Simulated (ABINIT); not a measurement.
## TlBr (Pm-3m): G0W0 in ABINIT against the k mesh

Aim: move the k mesh of a G0W0 run on TlBr (Pm-3m) over a wide range.

Main program and level: ABINIT 10.8.3; PBE and many-body steps on it, plane waves.

### 1. Starting point

It takes space group Pm-3m (No. 221, cubic). Conventional cell: a = 3.980 Å, b = 3.980 Å, c = 3.980 Å, α = 90.00°, β = 90.00°, γ = 90.00°. Nearest to Tl lie 8 Br at 3.45 Å. Nearest to Br lie 8 Tl at 3.45 Å. Farther neighbours and most contacts between anions are not listed.

The cell and positions come from the Crystallography Open Database and are kept as given unless a step says otherwise. Spin-orbit coupling is left out unless a step names it.

### 2. Empty states on the mesh, 4×4×4 mesh, 583 bands

This step: ABINIT 10.8.3; DFT, PBE, plane waves, norm-conserving pseudopotentials.

The sums over transitions need many empty states on a uniform mesh; this step solves for them.

File run.abi:

```
acell 3*1.0 Angstrom
rprim 
  3.980000000000 0.000000000000 0.000000000000
  0.000000000000 3.980000000000 0.000000000000
  0.000000000000 0.000000000000 3.980000000000
ntypat 2
znucl 81 35
natom 2
typat 1 2
xred 
  0.000000000000 0.000000000000 0.000000000000
  0.500000000000 0.500000000000 0.500000000000
pp_dirpath "pseudos"
pseudos "Tl.upf, Br.upf"
ecut 27
ngkpt 4 4 4
nshiftk 1
shiftk 0 0 0
kptopt 1
chksymbreak 0
irdden 1
istwfk *1
nband 583
prtvol 0
optdriver 6
gwr_task "HDIAGO"
paral_kgb 0
occopt 1
indata_prefix "in"
outdata_prefix "out"
tmpdata_prefix "tmp"
```

Launch:

```
OMP_NUM_THREADS=1 mpirun -n 4 abinit run.abi > log
```

The program printed:

```text
.Version 10.8.3 of ABINIT. v10.8.2 released Aug 2026.

 Symmetries : space group Pm -3 m (#221); Bravais cP (primitive cubic)
[... echo of the input left out ...]
== DATASET  1 ==================================================================
-   mpi_nproc: 4, omp_nthreads: 1 (-1 if OMP is not activated)

--- !DatasetInfo
iteration_state: {dtset: 1, }
dimensions: {natom: 2, nkpt: 10, mband: 583, nsppol: 1, nspinor: 1, nspden: 1, mpw: 2897, }
cutoff_energies: {ecut:  27.0, pawecutdg:  -1.0, }
[...]
Direct band gap semiconductor
 Fundamental gap:     1.863 (eV)
   VBM:     2.190 (eV) at k: [ 5.0000E-01,  0.0000E+00,  0.0000E+00]
   CBM:     4.053 (eV) at k: [ 5.0000E-01,  0.0000E+00,  0.0000E+00]
 Direct gap:         1.863 (eV) at k: [ 5.0000E-01,  0.0000E+00,  0.0000E+00]

== END DATASET(S) ==============================================================
================================================================================

 -outvars: echo values of variables after computation  --------
           etotal      0.0000000000E+00
            nband         583
             nkpt          10
          spgroup         221
 [... the other variables as echoed above ...]

 Calculation completed.
```

The job ended after 35 s (4 MPI ranks of AMD EPYC 7R13 (Zen 3), shared host; peak memory 2.1 GiB; 2.3 min of CPU time).

This step gave:

| Property | Result |
| --- | --- |
| gap | 1.863 eV |
| k of the valence top | 0.5, 0, 0 |
| k of the conduction bottom | 0.5, 0, 0 |
| least direct gap | 1.863 eV |
| k points computed | 10 |
| lowest point of the top converged band, above the valence top | 238.5388 eV |

On this mesh the gap is 1.863 eV.

The density comes from a self-consistent run that is not shown.

### 3. Empty states on the mesh, 2×2×2 mesh, 161 bands

run.abi: that of step 2 with these lines changed.

```diff
@@ -15,3 +15,3 @@
 ecut 27
-ngkpt 4 4 4
+ngkpt 2 2 2
 nshiftk 1
@@ -22,3 +22,3 @@
 istwfk *1
-nband 583
+nband 161
 prtvol 0
```

The program printed:

```text
[banner, memory and clock lines left out]
.Version 10.8.3 of ABINIT. v10.8.2 released Aug 2026.

 Symmetries : space group Pm -3 m (#221); Bravais cP (primitive cubic)
[... echo of the input left out ...]
== DATASET  1 ==================================================================
-   mpi_nproc: 4, omp_nthreads: 1 (-1 if OMP is not activated)

--- !DatasetInfo
iteration_state: {dtset: 1, }
dimensions: {natom: 2, nkpt: 4, mband: 161, nsppol: 1, nspinor: 1, nspden: 1, mpw: 2897, }
cutoff_energies: {ecut:  27.0, pawecutdg:  -1.0, }
[...]
Integrated=    2.0000E+01

 === KS gaps after direct diagonalization ===
 Direct band gap semiconductor
 Fundamental gap:     1.863 (eV)
   VBM:     2.190 (eV) at k: [ 5.0000E-01,  0.0000E+00,  0.0000E+00]
   CBM:     4.053 (eV) at k: [ 5.0000E-01,  0.0000E+00,  0.0000E+00]
 Direct gap:         1.863 (eV) at k: [ 5.0000E-01,  0.0000E+00,  0.0000E+00]

== END DATASET(S) ==============================================================

 -outvars: echo values of variables after computation  --------
           etotal      0.0000000000E+00
            nband         161
             nkpt           4
          spgroup         221
 [... the other variables as echoed above ...]

 Calculation completed.
```

Run time: 13 s. Hardware: 4 MPI ranks; peak memory 2.1 GiB.

Numbers from this step:

| Property | Result |
| --- | --- |
| gap | 1.863 eV |
| k of the valence top | 0.5, 0, 0 |
| k of the conduction bottom | 0.5, 0, 0 |
| least direct gap | 1.863 eV |
| k points computed | 4 |
| lowest point of the top converged band, above the valence top | 92.9376 eV |

On this mesh the gap is 1.863 eV.

### 4. Empty states on the mesh, 6×6×6 mesh, 161 bands

run.abi: that of step 3 with these lines changed.

```diff
@@ -15,3 +15,3 @@
 ecut 27
-ngkpt 2 2 2
+ngkpt 6 6 6
 nshiftk 1
```

The program printed:

```text
[banner, memory and clock lines left out]
.Version 10.8.3 of ABINIT. v10.8.2 released Aug 2026.

 Symmetries : space group Pm -3 m (#221); Bravais cP (primitive cubic)
[... echo of the input left out ...]
== DATASET  1 ==================================================================
-   mpi_nproc: 4, omp_nthreads: 1 (-1 if OMP is not activated)

--- !DatasetInfo
iteration_state: {dtset: 1, }
dimensions: {natom: 2, nkpt: 20, mband: 161, nsppol: 1, nspinor: 1, nspden: 1, mpw: 2897, }
cutoff_energies: {ecut:  27.0, pawecutdg:  -1.0, }
[...]
Integrated=    2.0000E+01

 === KS gaps after direct diagonalization ===
 Direct band gap semiconductor
 Fundamental gap:     1.863 (eV)
   VBM:     2.190 (eV) at k: [ 5.0000E-01,  0.0000E+00,  0.0000E+00]
   CBM:     4.053 (eV) at k: [ 5.0000E-01,  0.0000E+00,  0.0000E+00]
 Direct gap:         1.863 (eV) at k: [ 5.0000E-01,  0.0000E+00,  0.0000E+00]

== END DATASET(S) ==============================================================

 -outvars: echo values of variables after computation  --------
           etotal      0.0000000000E+00
            nband         161
             nkpt          20
          spgroup         221
 [... the other variables as echoed above ...]

 Calculation completed.
```

The job ended after 53 s (4 MPI ranks; peak memory 2.1 GiB; 3.5 min of CPU time).

This step gave:

- gap: 1.863 eV
- k of the valence top: 0.5, 0, 0
- k of the conduction bottom: 0.5, 0, 0
- least direct gap: 1.863 eV
- k points computed: 20
- lowest point of the top converged band, above the valence top: 92.2781 eV

On this mesh the gap is 1.863 eV.

### 5. Screening, 2×2×2 mesh, 153 bands, screening to 195.9 eV

The RPA dielectric matrix is built and inverted for each q.

This step: RPA screening on PBE, plane waves, norm-conserving pseudopotentials.

run.abi: that of step 4 with these lines changed.

```diff
@@ -15,3 +15,3 @@
 ecut 27
-ngkpt 6 6 6
+ngkpt 2 2 2
 nshiftk 1
@@ -20,10 +20,11 @@
 chksymbreak 0
-irdden 1
 istwfk *1
-nband 161
-prtvol 0
-optdriver 6
-gwr_task "HDIAGO"
-paral_kgb 0
 occopt 1
+irdwfk 1
+optdriver 3
+nband 153
+ecuteps 7.2
+inclvkb 2
+awtr 1
+symchi 1
 indata_prefix "in"
```

The program printed:

```text
.Version 10.8.3 of ABINIT. v10.8.2 released Aug 2026.

 Symmetries : space group Pm -3 m (#221); Bravais cP (primitive cubic)
[... echo of the input left out ...]
== DATASET  1 ==================================================================
-   mpi_nproc: 4, omp_nthreads: 1 (-1 if OMP is not activated)

--- !DatasetInfo
iteration_state: {dtset: 1, }
dimensions: {natom: 2, nkpt: 4, mband: 153, nsppol: 1, nspinor: 1, nspden: 1, mpw: 2897, }
cutoff_energies: {ecut:  27.0, pawecutdg:  -1.0, }
electrons: {nelect:   2.00000000E+01, charge:   0.00000000E+00, occopt:   1.00000000E+00, tsmear:   1.00000000E-02, }

 SCREENING: Calculation of the susceptibility and dielectric matrices

 Based on a program developped by R.W. Godby, V. Olevano, G. Onida, and L. Reining.
 Incorporated in ABINIT by V. Olevano, G.-M. Rignanese, and M. Torrent.
.Using double precision arithmetic ; gwpc =  8

[... cell and pseudopotentials left out ...]
--------------------------------------------------------------------------------

 ==== K-mesh for the wavefunctions ====
 Number of points in the irreducible wedge :     4
[... list of points left out ...]
 Together with 48 symmetry operations and time-reversal symmetry
 yields     8 points in the full Brillouin Zone.

 ==== Q-mesh for the screening function ====
 Number of points in the irreducible wedge :     4
[... list of points left out ...]
 Together with 48 symmetry operations and time-reversal symmetry
 yields     8 points in the full Brillouin Zone.

 setmesh: FFT mesh size selected  =    27x   27x   27
          total number of points  =        19683

 vcoul_init : cutoff-mode = AUXILIARY_FUNCTION
 q-points for optical limit:   1
     1)      0.000010    0.000020    0.000030

- screening: taking advantage of time-reversal symmetry
- Maximum band index for partially occupied states nbvw = 10
- Remaining bands to be divided among processors   nbcw = 143
- Number of bands treated by each node ~35

 Number of electrons calculated from density =   20.0000; Expected =   20.0000
 average of density, n =  0.047009
 r_s =    1.7189
 omega_plasma =   20.9145 [eV]

 calculating chi0 at frequencies [eV] :
  1    0.000000E+00    0.000000E+00
  2    0.000000E+00    2.091451E+01

--------------------------------------------------------------------------------
  q-point number  1        q = ( 0.000000, 0.000000, 0.000000) [r.l.u.]
--------------------------------------------------------------------------------
[... chi0 elements left out ...]
 For q-point:  0.000010 0.000020 0.000030
  dielectric constant =  16.0383
  dielectric constant without local fields =  18.2015

  Average fulfillment of the sum rule on Im[epsilon] for q-point    1 :    108.36  [%]
[... wings left out ...]
  q-point number  2        q = ( 0.500000, 0.000000, 0.000000) [r.l.u.]
--------------------------------------------------------------------------------
[... chi0 elements left out ...]
  Average fulfillment of the sum rule on Im[epsilon] for q-point    2 :    124.98  [%]

 [... 2 further q-points ...]
```

Wall time 5.8 s (4 MPI ranks); peak memory 0.52 GiB.

This step gave:

```
ε∞ with local fields, on this mesh, along the program's q direction : 16.04
the same without local fields                                       : 18.20
plasma frequency                                                    : 20.91 eV
plane waves in the screening matrix                                 : 389
```

Local fields lower ε∞ by 12 %. On a Γ-centred mesh this coarse the value itself is usually too large, while a short band sum pulls it down.

### 6. 2×2×2

This step: G0W0 on PBE, plane waves, norm-conserving pseudopotentials.

run.abi: that of step 5 with these lines changed.

```diff
@@ -23,8 +23,17 @@
 irdwfk 1
-optdriver 3
+optdriver 4
 nband 153
+gwcalctyp 0
+ecutsigx 27
+symsigma 1
+nkptgw 2
+kptgw 
+  0.5000000000 0.0000000000 0.0000000000
+  0.0000000000 0.0000000000 0.0000000000
+bdgw 
+  8 13
+  8 12
 ecuteps 7.2
-inclvkb 2
-awtr 1
-symchi 1
+irdscr 1
+ppmodel 1
 indata_prefix "in"
```

The program printed:

```text
.Version 10.8.3 of ABINIT. v10.8.2 released Aug 2026.

 Symmetries : space group Pm -3 m (#221); Bravais cP (primitive cubic)
[... echo of the input left out ...]
== DATASET  1 ==================================================================
-   mpi_nproc: 4, omp_nthreads: 1 (-1 if OMP is not activated)

--- !DatasetInfo
iteration_state: {dtset: 1, }
dimensions: {natom: 2, nkpt: 4, mband: 153, nsppol: 1, nspinor: 1, nspden: 1, mpw: 2897, }
cutoff_energies: {ecut:  27.0, pawecutdg:  -1.0, }
electrons: {nelect:   2.00000000E+01, charge:   0.00000000E+00, occopt:   1.00000000E+00, tsmear:   1.00000000E-02, }

 SIGMA: Calculation of the GW corrections

 Based on a program developped by R.W. Godby, V. Olevano, G. Onida, and L. Reining.
 Incorporated in ABINIT by V. Olevano, G.-M. Rignanese, and M. Torrent.
.Using double precision arithmetic ; gwpc =  8

[... cell and pseudopotentials left out ...]
--------------------------------------------------------------------------------

 ==== K-mesh for the wavefunctions ====
 Number of points in the irreducible wedge :     4
[... list of points left out ...]
 Together with 48 symmetry operations and time-reversal symmetry
 yields     8 points in the full Brillouin Zone.

 ==== Q-mesh for screening function ====
 Number of points in the irreducible wedge :     4
[... list of points left out ...]
 Together with 48 symmetry operations and time-reversal symmetry
 yields     8 points in the full Brillouin Zone.

 vcoul_init : cutoff-mode = AUXILIARY_FUNCTION
 q-points for optical limit:   1
     1)      0.000010    0.000020    0.000030
 setmesh: FFT mesh size selected  =    36x   36x   36
          total number of points  =        46656

 Number of electrons calculated from density =   20.0000; Expected =   20.0000
 average of density, n =  0.047009
 r_s =    1.7189
 omega_plasma =   20.9145 [eV]

 === KS Band Gaps ===
  >>>> For spin  1
   Minimum direct gap =   1.8632 [eV], located at k-point      :   0.5000  0.0000  0.0000
   Fundamental gap    =   1.8632 [eV], Top of valence bands at :   0.5000  0.0000  0.0000
                                       Bottom of conduction at :   0.5000  0.0000  0.0000
 SIGMA fundamental parameters:
 PLASMON POLE MODEL  1
 number of plane-waves for SigmaX                 2897
 number of plane-waves for SigmaC and W            389
 number of plane-waves for wavefunctions          2897
 number of bands                                   153
 number of independent spin polarizations            1
 number of spinorial components                      1
 number of k-points in IBZ                           4
 number of q-points in IBZ                           4
 number of symmetry operations                      48
 number of k-points in BZ                            8
 number of q-points in BZ                            8
 number of frequencies for dSigma/dE                 9
 frequency step for dSigma/dE [eV]                0.25
 number of omega for Sigma on real axis              0
 max omega for Sigma on real axis  [eV]           0.00
 zcut for avoiding poles [eV]                     0.10

 EPSILON^-1 parameters (SCR file):
 dimension of the eps^-1 matrix on file            389
 dimension of the eps^-1 matrix used               389
 number of plane-waves for wavefunctions          2897
 number of bands                                   153
 number of q-points in IBZ                           4
 number of frequencies                               2
 number of real frequencies                          1
 number of imag frequencies                          1

 matrix elements of self-energy operator (all in [eV])

 Perturbative Calculation

--- !SelfEnergy_ee
iteration_state: {dtset: 1, }
kpoint     : [   0.500,    0.000,    0.000, ]
spin       : 1
KS_gap     :    1.863
QP_gap     :    2.545
Delta_QP_KS:    0.681
data: !SigmaeeData |
     Band     E0 <VxcDFT>   SigX SigC(E0)      Z dSigC/dE  Sig(E)    E-E0       E
        8   1.391 -13.101 -16.613   2.714   0.778  -0.286 -13.721  -0.620   0.771
        9   1.391 -13.101 -16.613   2.714   0.778  -0.286 -13.721  -0.620   0.771
       10   2.190 -13.375 -15.870   1.632   0.789  -0.268 -14.056  -0.680   1.510
       11   4.053  -8.537  -5.207  -3.328   0.813  -0.230  -8.535   0.001   4.055
       12   7.964  -9.384  -5.600  -3.587   0.808  -0.238  -9.225   0.159   8.122
       13   7.964  -9.384  -5.600  -3.587   0.808  -0.238  -9.225   0.159   8.122

--- !SelfEnergy_ee
iteration_state: {dtset: 1, }
kpoint     : [   0.000,    0.000,    0.000, ]
spin       : 1
KS_gap     :    8.318
QP_gap     :    9.301
Delta_QP_KS:    0.983
data: !SigmaeeData |
     Band     E0 <VxcDFT>   SigX SigC(E0)      Z dSigC/dE  Sig(E)    E-E0       E
        8   0.893 -12.426 -16.077   2.754   0.777  -0.287 -13.124  -0.698   0.195
        9   0.893 -12.426 -16.077   2.754   0.777  -0.287 -13.124  -0.698   0.195
       10   0.893 -12.426 -16.077   2.754   0.777  -0.287 -13.124  -0.698   0.195
       11   9.211  -7.982  -3.334  -4.296   0.811  -0.234  -7.696   0.285   9.496
       12   9.211  -7.982  -3.334  -4.296   0.811  -0.234  -7.696   0.285   9.496

== END DATASET(S) ==============================================================
================================================================================

 -outvars: echo values of variables after computation  --------
           etotal      0.0000000000E+00
            nband         153
             nkpt           4
          spgroup         221
 [... the other variables as echoed above ...]

 Calculation completed.
```

Wall time 16 s (4 MPI ranks); peak memory 0.74 GiB; 62 s of CPU time.

This step gave:

* G0W0 gap on the points computed: 2.545 eV
* starting gap on the mesh: 1.863 eV
* k of the valence top: 0.5, 0, 0
* k of the conduction bottom: 0.5, 0, 0
* Z at the valence top: 0.789
* Z at the conduction bottom: 0.813
* least direct G0W0 gap on the computed points: 2.545 eV

### 7. Screening, 4×4×4 mesh, 153 bands, screening to 195.9 eV

This step: RPA screening on PBE, plane waves, norm-conserving pseudopotentials.

run.abi: that of step 6 with these lines changed.

```diff
@@ -15,3 +15,3 @@
 ecut 27
-ngkpt 2 2 2
+ngkpt 4 4 4
 nshiftk 1
@@ -23,17 +23,8 @@
 irdwfk 1
-optdriver 4
+optdriver 3
 nband 153
-gwcalctyp 0
-ecutsigx 27
-symsigma 1
-nkptgw 2
-kptgw 
-  0.5000000000 0.0000000000 0.0000000000
-  0.0000000000 0.0000000000 0.0000000000
-bdgw 
-  8 13
-  8 12
 ecuteps 7.2
-irdscr 1
-ppmodel 1
+inclvkb 2
+awtr 1
+symchi 1
 indata_prefix "in"
```

The program printed:

```text
.Version 10.8.3 of ABINIT. v10.8.2 released Aug 2026.

 Symmetries : space group Pm -3 m (#221); Bravais cP (primitive cubic)
[... echo of the input left out ...]
== DATASET  1 ==================================================================
-   mpi_nproc: 4, omp_nthreads: 1 (-1 if OMP is not activated)

--- !DatasetInfo
iteration_state: {dtset: 1, }
dimensions: {natom: 2, nkpt: 10, mband: 153, nsppol: 1, nspinor: 1, nspden: 1, mpw: 2897, }
cutoff_energies: {ecut:  27.0, pawecutdg:  -1.0, }
electrons: {nelect:   2.00000000E+01, charge:   0.00000000E+00, occopt:   1.00000000E+00, tsmear:   1.00000000E-02, }

 SCREENING: Calculation of the susceptibility and dielectric matrices

 Based on a program developped by R.W. Godby, V. Olevano, G. Onida, and L. Reining.
 Incorporated in ABINIT by V. Olevano, G.-M. Rignanese, and M. Torrent.
.Using double precision arithmetic ; gwpc =  8

[... cell and pseudopotentials left out ...]
--------------------------------------------------------------------------------

 ==== K-mesh for the wavefunctions ====
 Number of points in the irreducible wedge :    10
[... list of points left out ...]
 Together with 48 symmetry operations and time-reversal symmetry
 yields    64 points in the full Brillouin Zone.

 ==== Q-mesh for the screening function ====
 Number of points in the irreducible wedge :    10
[... list of points left out ...]
 Together with 48 symmetry operations and time-reversal symmetry
 yields    64 points in the full Brillouin Zone.

 setmesh: FFT mesh size selected  =    27x   27x   27
          total number of points  =        19683

 vcoul_init : cutoff-mode = AUXILIARY_FUNCTION
 q-points for optical limit:   1
     1)      0.000010    0.000020    0.000030

- screening: taking advantage of time-reversal symmetry
- Maximum band index for partially occupied states nbvw = 10
- Remaining bands to be divided among processors   nbcw = 143
- Number of bands treated by each node ~35

 Number of electrons calculated from density =   20.0000; Expected =   20.0000
 average of density, n =  0.047009
 r_s =    1.7189
 omega_plasma =   20.9145 [eV]

 calculating chi0 at frequencies [eV] :
  1    0.000000E+00    0.000000E+00
  2    0.000000E+00    2.091451E+01

--------------------------------------------------------------------------------
  q-point number  1        q = ( 0.000000, 0.000000, 0.000000) [r.l.u.]
--------------------------------------------------------------------------------
[... chi0 elements left out ...]
 For q-point:  0.000010 0.000020 0.000030
  dielectric constant =   6.5279
  dielectric constant without local fields =   7.7052

  Average fulfillment of the sum rule on Im[epsilon] for q-point    1 :    108.42  [%]
[... wings left out ...]
  q-point number  2        q = ( 0.250000, 0.000000, 0.000000) [r.l.u.]
--------------------------------------------------------------------------------
[... chi0 elements left out ...]
  Average fulfillment of the sum rule on Im[epsilon] for q-point    2 :    135.88  [%]

 [... 8 further q-points ...]
```

It took 40 s on 4 MPI ranks; peak memory 1 GiB.

This step gave:

```
ε∞ with local fields, on this mesh, along the program's q direction : 6.528
the same without local fields                                       : 7.705
plasma frequency                                                    : 20.91 eV
plane waves in the screening matrix                                 : 389
```

(Part 1 of 2 ends here.)

[Paths, hosts, dates, memory and timing lines, banners, echoed tables and standing remarks are left out of the program output.]

[Logs are printed without paths, hosts, clocks, repeated set-up lines and the standing remarks that a program may print on its own settings, such as how far it seeks lower states.]

[Runs of the session that timed out or met a known fault of the program may be left out.]

[Hosts, paths, dates, database ids (printed as entryN), source tags and the programs' standing remarks are cut or masked in the printed files.]

[G0W0 gaps are taken among the corrected bands and points alone; a level outside them can change the order at an edge.]

[Where the unnamed code stands beside ABINIT at settings called matched, ABINIT's density can come from a denser mesh and the files from another edition; pairs whose starting gaps differed by over 0.03 eV were left out, so agreement reads better than it is.]
